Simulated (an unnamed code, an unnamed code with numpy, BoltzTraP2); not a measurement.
**Strain and the band edges of BeSe**

What does a small strain do to the gap and valleys of BeSe? The cell was relaxed beforehand at this level; its volume lies 0.7 % over that of the starting entry.

Calculated with the unnamed code; DFT LDA, scalar-relativistic, plane waves, PAW.

Report form: the programs' logs are mostly left out.

The database entry behind the starting cell differs from later determinations by our own check (about 1.3 % short), so it need not match the best structure at ambient conditions.

## 1. Set-up

The structure is cubic, space group F-43m (No. 216). Conventional cell: a = 5.081 Å, b = 5.081 Å, c = 5.081 Å, α = 90.00°, β = 90.00°, γ = 90.00°. Nearest to Be lie 4 Se at 2.20 Å. Nearest to Se lie 4 Be at 2.20 Å. Farther neighbours and most contacts between anions are not listed.

## 2. Tighter thresholds

The runs that follow take small differences, which need a base closer to rest than an ordinary relaxation gives.

input.yaml

```yaml
crystal:
  lattice:
    - [0.0, 2.5407322963, 2.5407322963]
    - [2.5407322963, 0.0, 2.5407322963]
    - [2.5407322963, 2.5407322963, 0.0]
  atoms:
    - { symbol: Be, position: [0.0, 0.0, 0.0] }
    - { symbol: Se, position: [0.75, 0.75, 0.75] }
kpoints:
  mp_grid: { grid: [10, 10, 10] }
hamiltonian:
  xc: lda
scf:
  occupations: { method: fixed }
output:
  forces: true
  stress: true
  eigenvalues: true
relax:
  adjacent_minimum: "off"
  f_tol: 0.001
  max_steps: 60
  cell: { stress_tol: 0.01 }
```

The run is started by

```
$ dft run input.yaml --threads 2 --pin off --max-ram 5120MiB --backend cpu --events-out ev --progress --plain --runs-dir out
```

Run time: 2.5 s. Hardware: 2 threads of Arm Neoverse V2, shared host; peak memory 0.3 GiB; 4.6 s of CPU time.

Little changed from the start: no atom moved by 0.005 Å and no cell edge by 0.1 %.

Numbers from this step:

```
free energy                         : -5473.1365 eV
pressure                            : 0.001136 GPa
energy per atom                     : -2736.5682 eV
volume per atom                     : 16.40 Å³
VBM k                               : 0, 0, 0
CBM k                               : 0, -0.5, -0.5
gap on the ground-state mesh        : 2.402 eV
direct gap on the ground-state mesh : 4.434 eV
```

## 3. Effective masses

Central differences along 13 directions give the curvature at each extremum. Two step lengths are used, which the caption names.

input.yaml, the sections that differ from step 2:

```yaml
scf:
  occupations: { method: gaussian, width: 0.01 }
  n_extra_bands: 8
output:
  eigenvalues: true
  eigenstates:
    kpoints:
      - [0.0, -0.5, -0.5]
      - [0.0, -0.496765039, -0.496765039]
      - [0.003234961, -0.5, -0.496765039]
      - [0.003234961, -0.496765039, -0.5]
      - [0.002287463, -0.497712537, -0.495425075]
      - [-0.002287463, -0.497712537, -0.5]
      - [0.002287463, -0.495425075, -0.497712537]
      - [-0.002287463, -0.5, -0.497712537]
      [... 98 more points cut here ...]
checkpoint:
  read: start.run
  write: ck
  compress: false
  write_wavefunctions: false
  write_every: 100000
# crystal, kpoints, hamiltonian: as in step 2
# relax: removed
```

Run time: 2.8 s. Hardware: 2 threads; peak memory 0.29 GiB.

This step gave:

- gap: 2.402 eV
- least direct gap at the extrema: 4.434 eV

Principal masses from central differences at 0.008 and 0.03 1/Å; none where several bands meet, where no mass tensor could be fitted or where the gap at the point is too small for a parabola. Band extrema:

```
      band  point  k1    k2    k3  valleys in the zone  degeneracy  E - E_VBM (eV)  direct gap there (eV)  m1 (m_e)  m2 (m_e)  m3 (m_e)  DOS mass of one valley (m_e)  conductivity mass (m_e)  non-parabolicity (1/eV)
conduction      X   0  -0.5  -0.5                    3           1           2.402                  5.199     0.258     0.258     0.833                         0.381                    0.335                        -
   valence      Γ   0     0     0                    1           3               0                  4.434         -         -         -                             -                        -                        -
```

The refined gap is 2.402 eV, within a few meV of the value on the ground-state mesh. The valence top is threefold here, which spin–orbit coupling would split.

## 4. Strained cell: uniform, +0.5 %

Uniform scaling of the cell gives the volume potentials and the stiffness against it.

The cell differs from the one that the last finished run ended in (a 3.593 → 3.611 Å, b 3.593 → 3.611 Å, c 3.593 → 3.611 Å).

input.yaml

```yaml
crystal:
  lattice:
    - [0.0, 2.5534359578, 2.5534359578]
    - [2.5534359578, 0.0, 2.5534359578]
    - [2.5534359578, 2.5534359578, 0.0]
  atoms:
    - { symbol: Be, position: [0.0, 0.0, 0.0] }
    - { symbol: Se, position: [0.75, 0.75, 0.75] }
kpoints:
  mp_grid: { grid: [8, 8, 8] }
hamiltonian:
  xc: lda
scf:
  occupations: { method: gaussian, width: 0.01 }
  n_extra_bands: 8
output:
  forces: true
  stress: true
  eigenvalues: true
  eigenstates:
    kpoints: [[0.0, 0.5, 0.5], [0.5, 0.0, 0.5], [0.5, 0.5, 0.0], [0.0, 0.0, 0.0]]
  write_potential: true
  volumetric_format: npy
```

Wall time 1.2 s (2 threads); peak memory 0.28 GiB.

From the run's Fermi level; bands 1 to 9 are filled. Levels at the listed points:

```
 k1   k2   k3  band 7 (eV)  band 8 (eV)  band 9 (eV)  band 10 (eV)  band 11 (eV)  band 12 (eV)
  0  0.5  0.5       -6.389       -3.959       -3.959         1.217         2.937         10.54
0.5    0  0.5       -6.389       -3.959       -3.959         1.217         2.937         10.54
0.5  0.5    0       -6.389       -3.959       -3.959         1.217         2.937         10.54
  0    0    0       -1.217       -1.217       -1.217         3.105         3.737         3.737
```

The pressure is -1.21 GPa.

The run ends at a pressure of -1.21 GPa.

## 5. Strained cell: uniform, -0.5 %

The same strain reversed: the difference of the two runs gives the linear term.

The cell differs from the one that the last finished run ended in (a 3.611 → 3.575 Å, b 3.611 → 3.575 Å, c 3.611 → 3.575 Å).

input.yaml, as its differences from that of step 4:

```diff
@@ -2,5 +2,5 @@
   lattice:
-    - [0.0, 2.5534359578, 2.5534359578]
-    - [2.5534359578, 0.0, 2.5534359578]
-    - [2.5534359578, 2.5534359578, 0.0]
+    - [0.0, 2.5280286348, 2.5280286348]
+    - [2.5280286348, 0.0, 2.5280286348]
+    - [2.5280286348, 2.5280286348, 0.0]
   atoms:
```

Wall time 1.1 s (2 threads); peak memory 0.28 GiB; 2 s of CPU time.

From the run's Fermi level; bands 1 to 9 are filled. Levels at the listed points:

```
 k1   k2   k3  band 7 (eV)  band 8 (eV)  band 9 (eV)  band 10 (eV)  band 11 (eV)  band 12 (eV)
  0  0.5  0.5       -6.517       -4.038       -4.038         1.184         2.953         10.82
0.5    0  0.5       -6.517       -4.038       -4.038         1.184         2.953         10.82
0.5  0.5    0       -6.517       -4.038       -4.038         1.184         2.953         10.82
  0    0    0       -1.184       -1.184       -1.184         3.364         3.764         3.764
```

The pressure is 1.31 GPa.

The run ends at a pressure of 1.31 GPa.

## 6. Strained cell: along z, +0.5 %

A stretch along z lowers the symmetry: it can split degenerate edges and shift valleys on the z axis against those on x and y.

The cell differs from the one that the last finished run ended in (a 3.575 → 3.602 Å, b 3.575 → 3.602 Å, c 3.575 → 3.593 Å).

input.yaml, as its differences from that of step 5:

```diff
@@ -2,5 +2,5 @@
   lattice:
-    - [0.0, 2.5280286348, 2.5280286348]
-    - [2.5280286348, 0.0, 2.5280286348]
-    - [2.5280286348, 2.5280286348, 0.0]
+    - [0.0, 2.5407322963, 2.5534359578]
+    - [2.5407322963, 0.0, 2.5534359578]
+    - [2.5407322963, 2.5407322963, 0.0]
   atoms:
```

It took 2 s on 2 threads; peak memory 0.3 GiB.

From the run's Fermi level; bands 1 to 9 are filled. Levels at the listed points:

```
 k1   k2   k3  band 7 (eV)  band 8 (eV)  band 9 (eV)  band 10 (eV)  band 11 (eV)  band 12 (eV)
  0  0.5  0.5       -6.419       -4.001       -3.993         1.196         2.928         10.63
0.5    0  0.5       -6.419       -4.001       -3.993         1.196         2.928         10.63
0.5  0.5    0       -6.452       -3.958       -3.958         1.232         2.976         10.63
  0    0    0       -1.224       -1.196       -1.196         3.192         3.744         3.744
```

At this level the gap is 2.39 eV on the k-mesh of the self-consistent run, which can miss the band edges.

## 7. Strained cell: along z, -0.5 %

The opposite sign, so that central differences cancel the even orders.

The cell differs from the one that the last finished run ended in (a 3.602 → 3.584 Å, b 3.602 → 3.584 Å, γ 59.8 → 60.2°).

input.yaml, as its differences from that of step 6:

```diff
@@ -2,4 +2,4 @@
   lattice:
-    - [0.0, 2.5407322963, 2.5534359578]
-    - [2.5407322963, 0.0, 2.5534359578]
+    - [0.0, 2.5407322963, 2.5280286348]
+    - [2.5407322963, 0.0, 2.5280286348]
     - [2.5407322963, 2.5407322963, 0.0]
```

Wall time 2 s (2 threads); peak memory 0.3 GiB.

From the run's Fermi level; bands 1 to 9 are filled. Levels at the listed points:

```
 k1   k2   k3  band 7 (eV)  band 8 (eV)  band 9 (eV)  band 10 (eV)  band 11 (eV)  band 12 (eV)
  0  0.5  0.5       -6.482           -4       -3.991          1.21         2.967         10.72
0.5    0  0.5       -6.482           -4       -3.991          1.21         2.967         10.72
0.5  0.5    0       -6.449       -4.035       -4.035         1.174         2.918         10.73
  0    0    0       -1.202       -1.202       -1.174         3.279         3.751         3.761
```

The run ends at a pressure of 0.43 GPa.

## 8. Strained cell: shear along [111], +0.5 %

A shear along [111] gives the trigonal potential and C44. The ions follow it, since the sublattices can shift against each other.

The cell differs from the one that the last finished run ended in (a 3.584 → 3.611 Å, b 3.584 → 3.611 Å, c 3.593 → 3.611 Å, α 59.9 → 59.3°, β 59.9 → 59.3°, γ 60.2 → 59.3°).

input.yaml, the sections that differ from step 7:

```yaml
crystal:
  lattice:
    - [0.025407323, 2.5534359578, 2.5534359578]
    - [2.5534359578, 0.025407323, 2.5534359578]
    - [2.5534359578, 2.5534359578, 0.025407323]
  atoms:
    - { symbol: Be, position: [0.0, 0.0, 0.0] }
    - { symbol: Se, position: [0.75, 0.75, 0.75] }
relax:
  adjacent_minimum: "off"
  f_tol: 0.002
  max_steps: 30
# kpoints, hamiltonian, scf, output: as in step 7
```

The job ended after 5 s (2 threads; peak memory 0.32 GiB).

From the run's Fermi level; bands 1 to 9 are filled. Levels at the listed points:

```
 k1   k2   k3  band 7 (eV)  band 8 (eV)  band 9 (eV)  band 10 (eV)  band 11 (eV)  band 12 (eV)
  0  0.5  0.5       -6.473       -4.081       -3.953         1.178          2.93         10.62
0.5    0  0.5       -6.473       -4.081       -3.953         1.178          2.93         10.62
0.5  0.5    0       -6.473       -4.081       -3.953         1.178          2.93         10.62
  0    0    0       -1.305       -1.178       -1.178         3.163         3.664         3.792
```

The relaxation ends 0.2 meV an atom lower, with a largest force component of 2.6e-4 eV/Å.

## 9. Strained cell: shear along [111], -0.5 %

The cell differs from the one that the last finished run ended in (a 3.611 → 3.575 Å, b 3.611 → 3.575 Å, c 3.611 → 3.575 Å, α 59.3 → 60.7°, β 59.3 → 60.7°, γ 59.3 → 60.7°).

input.yaml, as its differences from that of step 8:

```diff
@@ -2,5 +2,5 @@
   lattice:
-    - [0.025407323, 2.5534359578, 2.5534359578]
-    - [2.5534359578, 0.025407323, 2.5534359578]
-    - [2.5534359578, 2.5534359578, 0.025407323]
+    - [-0.025407323, 2.5280286348, 2.5280286348]
+    - [2.5280286348, -0.025407323, 2.5280286348]
+    - [2.5280286348, 2.5280286348, -0.025407323]
   atoms:
```

Run time: 4.9 s. Hardware: 2 threads; peak memory 0.32 GiB.

From the run's Fermi level; bands 1 to 9 are filled. Levels at the listed points:

```
 k1   k2   k3  band 7 (eV)  band 8 (eV)  band 9 (eV)  band 10 (eV)  band 11 (eV)  band 12 (eV)
  0  0.5  0.5       -6.492       -4.102        -3.97         1.158          2.91         10.59
0.5    0  0.5       -6.492       -4.102        -3.97         1.158          2.91         10.59
0.5  0.5    0       -6.492       -4.102        -3.97         1.158          2.91         10.59
  0    0    0        -1.28        -1.28       -1.158         3.161         3.652         3.652
```

The relaxation ends 0.3 meV an atom lower, with a largest force component of 2.8e-4 eV/Å.

## 10. Deformation potentials

Levels of different cells share no zero. Differences between bands need none; single edges are taken against the potential at the nuclei and a deep semicore band.

This step: DFT LDA, scalar-relativistic, plane waves, PAW (unnamed code with numpy post-processing).

Numbers from this step:

| Property | Result |
| --- | --- |
| bulk modulus | 84 GPa |
| conduction volume potential | 0.509 eV, from the deepest semicore band |
| valence volume potential | -1.678 eV, from the deepest semicore band |
| C11 | 138.4 GPa |
| C12 | 56.8 GPa |
| C44 | 70.9 GPa |
| shear deformation potential b | -1.868 eV (Bir-Pikus, valence band at Γ) |
| shear deformation potential d | -4.808 eV (Bir-Pikus, valence band at Γ) |
| Ξu of the X valleys | 7.206 eV, Herring-Vogt Xi_u of that conduction valley |
| volume deformation potential of the gap | 2.186 eV, dE_gap/dlnV |
| pressure coefficient of the gap | -26 meV/GPa |

Central differences at +-0.005; hydro per unit volume strain; trig: xy = yz = xz; mean over a degenerate set; potential at the nuclei: smooth potential under a Gaussian of 0.2 Å, mean over atoms; neither reference gives absolute potentials. Deformation, by row:

```
strain        band  point  kx (Å⁻¹)  ky (Å⁻¹)  kz (Å⁻¹)  dE/d(strain), from the electrostatic potential at the nuclei (eV)  the same from the deepest semicore band (eV)  lowest branch less the mean (eV)  highest branch less the mean (eV)
 hydro  conduction      X    -1.236         0         0                                                              2.357                                         0.509                                 -                                  -
 hydro     valence      Γ         0         0         0                                                               0.17                                        -1.678                                 0                                  0
    zz  conduction      X    -1.236         0         0                                                             -0.045                                        -1.894                                 -                                  -
    zz  conduction      X         0         0    -1.236                                                              7.161                                         5.312                                 -                                  -
    zz     valence      Γ         0         0         0                                                              0.171                                        -1.678                            -3.736                              1.868
  trig  conduction      X    -1.236         0         0                                                              0.017                                         0.042                                 -                                  -
  trig     valence      Γ         0         0         0                                                              0.007                                         0.031                            -16.65                              8.327
```

One per cent more volume, by uniform scaling, moves the gap of 2.40 eV by +22 meV.

## 11. What came out

```
bulk modulus                            : 84 GPa
conduction volume potential             : 0.509 eV, from the deepest semicore band
valence volume potential                : -1.678 eV, from the deepest semicore band
C11                                     : 138.4 GPa
C12                                     : 56.8 GPa
C44                                     : 70.9 GPa
shear deformation potential b           : -1.868 eV (Bir-Pikus, valence band at Γ)
shear deformation potential d           : -4.808 eV (Bir-Pikus, valence band at Γ)
Ξu of the X valleys                     : 7.206 eV, Herring-Vogt Xi_u of that conduction valley
volume deformation potential of the gap : 2.186 eV, dE_gap/dlnV
pressure coefficient of the gap         : -26 meV/GPa
```

What this shows: The gap changes by 2.19 eV per unit of uniform volume strain, and by -26 meV per GPa of hydrostatic pressure. Uniform shrinking of the cell narrows the gap. A stretch along a cube axis splits the equivalent conduction valleys, which repopulates them and changes the conductivity mass. Differences between bands need no reference. Shifts of a single edge depend on the reference, and neither one used here is absolute. Spin–orbit coupling is left out, which can shift and split bands of the heavier elements.

[Launcher and loader lines and one remark on files are left out of these logs.]

[Logs are printed without paths, hosts, clocks, repeated set-up lines and the standing remarks that a program may print on its own settings, such as how far it seeks lower states.]

[Hosts, paths, dates, database ids (printed as entryN), source tags and the programs' standing remarks are cut or masked in the printed files.]
